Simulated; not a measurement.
# Cd_Ca in CaO (Fm-3m), charge 0, part 2 of 2

Aim: the structure, spin and electronic states of Cd_Ca in CaO (Fm-3m) with charge 0. The model is a cell of 54 host atoms with 1 Ca taken out and 1 Cd put in.

Plane-wave PAW DFT, r2SCAN; relaxation and single points of a defect supercell.

So far: Set-up; Relaxation, r2SCAN.

### Step 3. Levels and charges at this geometry

Level of this step: plane-wave PAW DFT, r2SCAN; single point of a neutral defect supercell on the structure relaxed with r2SCAN; PAW set soft_1.

Defect states can disperse in a cell of this size, so the energy is taken again at a 2×2×2 shifted mesh, on the relaxed structure. This run also reports how far each state near the gap is spread.

The sampling is now a 2×2×2 shifted mesh.

Contents of q0.point/input.yaml:

```yaml
crystal:
  checkpoint: "../q0.relax.run"
  host: checkpoint
basis:
  ecutwfc: 500
  xc_grid: 2
hamiltonian:
  xc: r2scan
  pseudopotentials: { kind: paw, paw: { folder: soft_1 } }
kpoints:
  mp_grid: { grid: [2, 2, 2], shift: [0.5, 0.5, 0.5] }
scf:
  occupations: { method: fermi_dirac, width: 0.01 }
  max_iter: 60
output:
  forces: true
  eigenvalues: true
  charged_corrections:
    epsilon: 3.85
    static_epsilon: 16.67
    defect_position: [0.666667, 0.666667, 0.333333]
  eigenstates: { localisation: true }
  populations: true
  band_densities: [{ bands: [v1, v1] }, { bands: [c1, c1] }]
  write_density: true
  write_potential: true
  volumetric_format: npy
checkpoint:
  read: "../q0.relax.run"
  write: "../q0.point.run"
  compress: false
  write_wavefunctions: false
  write_every: 100000
```

On the command line:

```bash
> dft run input.yaml --threads 4 --pin off --max-ram 15073MiB --backend cpu --events-out ev --progress --plain --runs-dir out
```

Numbers of over 12 decimals in the logs are rounded to 6 here.

The log of the run:

```text
[...]
crystal.checkpoint: the structure is that of <dir>, a `relax` run, at its step 4: its result, under r2scan at a charge of 0 e; 54 atoms read, 0 with a starting moment; crystal.structure_sha256 for this input is
[...]
Crystal: 54 atoms, lattice volume = 744.345 Å³
Basis set: ecut = 500 eV, 18883 PW (Γ), exchange–correlation on 150×150×150 points (8 copies of the dense FFT grid, shifted against one another)
Bands: 275, of which v1, the nominal top of the filled ones, is band 221 counted from 1 (220 counted from 0)
Symmetry: 1 space group operations
[...]
k-points: 4 of 8 (time reversal used)
[...]
Stability of the state it starts from, as read at its close in the unpolarized treatment: not read negative (Ritz values of 1 − χ₀K, real part plus size of imaginary part, from 1.0 to 1.6, by its mixing steps under no symmetry)
[...]
SCF iter   6: F=-71083.276588 eV  HF=-71083.276588 eV  |F-HF|=7.16e-9  |Δ(HF+E_count)|=   5.89e-8  Δρ=1.74e-6  dr2=1.62e-8  dr2_τ=3.15e-9  ethr=2.26e-11  ⟨swp⟩=25.2  Hψ=9366  notcnv=0
SCF 1 converged in 6 iterations: F = -71083.276588 eV  dr2 = 1.62e-8
[...]
SCF converged after 6 iterations
Free energy (F): -71083.276588 eV
[...]
Internal energy: -71083.276588 eV  (E = F + TS)
E sigma→0 (E₀):  -71083.276588 eV
Fermi energy:    9.785431 eV
[...]
--- Forces (eV/Å), atoms counted from 1 ---
  atom   1  Ca     0.00776443     0.00735830     0.00358133
  atom   2  O     -0.00094957    -0.00121362    -0.00110524
  [... 10 atoms left out ...]
  atom  13  Ca     0.00220826     0.00128018    -0.00196911
  [... 14 atoms left out ...]
  atom  28  O      0.01386718     0.01441197     0.00124099
  [... 3 atoms left out ...]
  atom  32  O      0.01533890     0.00303516     0.01254416
  [... 1 atom left out ...]
  atom  34  O     -0.00225523    -0.01442718    -0.01447086
  [... 2 atoms left out ...]
  atom  37  Ca     0.00116259     0.00216984    -0.00238850
  [... 6 atoms left out ...]
  atom  44  O      0.00327180     0.01539502     0.01146618
  [... 1 atom left out ...]
  atom  46  O     -0.01475132    -0.00285528    -0.01453515
  [... 2 atoms left out ...]
  atom  49  Ca    -0.00185298    -0.00169790     0.00192938
  atom  50  O     -0.01279982    -0.01299516    -0.00482450
  atom  51  Cd     0.00131841     0.00084639    -0.00098083
  [... 3 atoms left out ...]
  max |Σ_I F_I| component: 6.77e-2 eV/Å
--- Band table (eV) ---
[...]
[... further k-points left out ...]
--- Löwdin populations: 54 sites ---
  site symbol       q [e]
     0     Ca      8.3356
     1      O      7.3680
  [... 10 atoms left out ...]
    12     Ca      8.3395
  [... 14 atoms left out ...]
    27      O      7.3391
  [... 3 atoms left out ...]
    31      O      7.3391
  [... 1 atom left out ...]
    33      O      7.3391
  [... 2 atoms left out ...]
    36     Ca      8.3395
  [... 6 atoms left out ...]
    43      O      7.3391
  [... 1 atom left out ...]
    45      O      7.3391
  [... 2 atoms left out ...]
    48     Ca      8.3393
    49      O      7.3391
    50     Cd     18.6168
  [... 3 atoms left out ...]
  spilling = 0.017713 (of n_electrons = 442.000000)
--- Band densities, each state counted as filled ---
  window                                       electrons  max residual (eV)  cut levels
  bands: [v1, v1]                               2.000000             2.0e-9           1
  bands: [c1, c1]                               2.000000             2.3e-4           0
```

Elapsed: 1.9 min, on 4 threads of Arm Neoverse V1, shared host; peak memory 4.8 GiB.

Under r2SCAN at a 2×2×2 shifted mesh the largest force component on this structure is 0.02 eV/Å.

From eigenstates.tsv, first k-point; energies on the run's zero. The participation number counts the atoms that a state is spread over, of 54; bands count from 0.

| spin | band | energy (eV) | occupation | participation | largest share on | share |
| --- | --- | --- | --- | --- | --- | --- |
| both | 215 | 7.167 | 2.00 | 24.8 | O2 | 0.07 |
| both | 216 | 7.299 | 2.00 | 28.6 | O8 | 0.05 |
| both | 217 | 7.336 | 2.00 | 12.9 | O34 | 0.15 |
| both | 218 | 7.336 | 2.00 | 12.9 | O28 | 0.17 |
| both | 219 | 7.480 | 2.00 | 28.3 | O34 | 0.06 |
| both | 220 | 7.480 | 2.00 | 28.3 | O28 | 0.06 |
| both | 221 | 12.294 | 0.00 | 10.1 | Cd51 | 0.27 |
| both | 222 | 12.327 | 0.00 | 45.9 | Ca5 | 0.03 |
| both | 223 | 12.330 | 0.00 | 44.2 | Ca9 | 0.03 |
| both | 224 | 12.330 | 0.00 | 44.2 | Ca5 | 0.03 |
| both | 225 | 12.800 | 0.00 | 42.8 | Ca1 | 0.04 |

Under r2SCAN at the first k-point of a 2×2×2 shifted mesh, the highest filled state is spread over 28 of 54 atoms, and the lowest empty one, 4.81 eV above it, is spread over 10 of 54 atoms.

Löwdin populations of the atoms near the centre, and their excess over far atoms of the same element, which can also hold differences between inequivalent host sites (the log counts sites from 0):

| atom | distance from the centre (Å) | electrons | excess |
| --- | --- | --- | --- |
| Cd51 | 0.01 | 18.617 | - |
| O50 | 2.41 | 7.339 | -0.029 |
| O44 | 2.41 | 7.339 | -0.029 |
| O32 | 2.41 | 7.339 | -0.029 |
| O34 | 2.42 | 7.339 | -0.029 |
| O46 | 2.42 | 7.339 | -0.029 |
| O28 | 2.42 | 7.339 | -0.029 |
| Ca13 | 3.37 | 8.339 | 0.003 |

Smooth density of the highest filled band in the ac plane at fractional y = 0.667, through the centre, with atoms of Ca and Cd within 0.45 Å of it.

Ten steps, logarithmic in the rise over the least value, from '0' (0.000 Å⁻³) to '9' (0.084 Å⁻³), each cell a mean:
```
01000000000000000001100000000
00000000000000000000100000000
00000000000000001100000000000
00000000000000000000000000000
00000000000000000000001000000
00000000000000000000001000000
00000000000000000011000000000
00000000000000000001000000000
00000000000100000000100000000
00000000000000001000000000000
00000000000000011111000000000
00000000000000001111110000000
00000000000011000000011100000
00010000000011101343011110000
00000000000011102688510110000
01000000110001101699951011000
01100000001001110379973011100
00000010000000111025652011100
00000011000000012100110011100
00000000000000001110000001100
00000000000000000011111100000
00000000000000000000011100000
00000000000000000000000000010
00000000000000000000000000000
```
Columns run along a (10.2 Å), rows up along c (10.2 Å). Atoms in or near the plane, at fractional coordinates: Ca at (0.00, 0.00), Ca at (0.00, 0.33), Ca at (0.00, 0.67), Ca at (0.33, 0.00), Ca at (0.33, 0.33), Ca at (0.33, 0.67), Ca at (0.67, 0.00), Cd at (0.67, 0.33), Ca at (0.67, 0.67).

Smooth density of the lowest empty band in the ac plane at fractional y = 0.667, through the centre, with atoms of Ca and Cd within 0.45 Å of it.

Ten steps, logarithmic in the rise over the least value, from '0' (0.002 Å⁻³) to '9' (0.056 Å⁻³), each cell a mean:
```
55431113455542112345553211245
44321112345543211234443211123
23210011123332111112232211111
11100001111221111111122111111
11110001211111112221111111222
32111112333211123443211122344
54211124454321123454432112455
55421124555532113555543112455
55532112455542112355553211245
55432111244432111234443211124
23321111122211122222332211112
12221111111111234443322211111
11111112221112456665533222222
32111223443222466666654322344
54211134555322466555565432455
54321124455432456579756542345
55431112455542346658846643235
45432112244443234666566643223
23321111122322223456666642112
11211112111111122334555432111
11111122221111122223333321122
32111223443211123443222111234
54211234555421123555432112345
55421124555532113455543112355
```
Columns run along a (10.2 Å), rows up along c (10.2 Å). Atoms in or near the plane, at fractional coordinates: Ca at (0.00, 0.00), Ca at (0.00, 0.33), Ca at (0.00, 0.67), Ca at (0.33, 0.00), Ca at (0.33, 0.33), Ca at (0.33, 0.67), Ca at (0.67, 0.00), Cd at (0.67, 0.33), Ca at (0.67, 0.67).

Valence density in the ac plane at fractional y = 0.667, through the centre, with atoms of Ca and Cd within 0.45 Å of it. It is the smooth field of the valence electrons, not physical close to the nuclei.

Ten steps, logarithmic in the rise over the least value, from '0' (0 e/Å³) to '9' (23 e/Å³), each cell a mean:
```
66410001466631000256652000136
45310000135431000024542000002
11100000001110000000111000000
00000000000000000000000000000
00000000000000000000000000000
20000012331000001332100000233
53100014565200002466410000356
76300003676520001467641000257
66410001466631000256652000136
45410000135531000024542000002
11100000001210000000111000000
00000000000000000000000000000
00000000000000000110000000000
20000012331000002443100000233
53100014565200003688620000356
76300003677520002699852000257
66410001466631000379973100136
45410000134431000135653100013
11100000001110000001221000000
00000000000000000000000000000
00000000000000000000000000000
20000012331000001332100000233
53100014565200002566410000356
76300013676520001467641000257
```
Columns run along a (10.2 Å), rows up along c (10.2 Å). Atoms in or near the plane, at fractional coordinates: Ca at (0.00, 0.00), Ca at (0.00, 0.33), Ca at (0.00, 0.67), Ca at (0.33, 0.00), Ca at (0.33, 0.33), Ca at (0.33, 0.67), Ca at (0.67, 0.00), Cd at (0.67, 0.33), Ca at (0.67, 0.67).

From the caveats of place-levels on the r2SCAN run of this state at a 2×2×2 shifted mesh, each cut to its opening words:

- charge 0: its alignment with the host at atomic sites is doubtful: the cell is too small to show whether the defect's potential has decayed: take a larger one

### Step 4. What came out

```
charge                                                                 : 0
total moment                                                           : none, the run has no spin polarisation
energy gained in the first finished relaxation of this state as set up : 0.57 eV, from the randomly displaced start
largest displacement from the ideal sites                              : 0.02 Å
neighbours of Cd51                                                     : O 2.41, O 2.41, O 2.41, O 2.42, O 2.42, O 2.42 Å
move of Cd51 off its site                                              : 0.00 Å
highest filled state at the first k-point                              : spread over 28 of 54 atoms
lowest empty state at the first k-point                                : 4.81 eV above it, spread over 10 of 54 atoms
```

What this shows: At charge 0 the cell relaxes by 0.57 eV from its start (a figure that depends in part on that start) in its first finished relaxation; after the last one (r2SCAN) atoms stand up to 0.02 Å from the ideal sites; at the first k-point the highest filled state is spread over 28 of 54 atoms and the lowest empty one lies 4.81 eV above it. place-levels (r2SCAN) holds charge 0 at 0 μB, and puts (+1/0) at 0.00 eV (with band filling) and (0/−1) at 4.40 eV above the valence top, with a gap of 4.20 eV. The energy fell by 0.567 eV from the randomly displaced start; against the sites as typed, O50 ends farthest off, by 0.02 Å, once the mean shift is taken out. Keep in mind: r2SCAN makes the gap too small and tends to spread out bound carriers; spin–orbit coupling, which can matter with heavy atoms, is left out.

[Logs are printed without paths, hosts, clocks, repeated set-up lines and the standing remarks that a program may print on its own settings, such as how far it seeks lower states.]

[Hosts, paths, dates, database ids (printed as entryN), source tags and the programs' standing remarks are cut or masked in the printed files.]

[A defect's name tells the site on which it was built; relaxed atoms can leave that site.]

[For some hosts the program warned that the k-mesh of the response run may be too coarse for force constants and the static dielectric constant; such warnings are not shown here.]
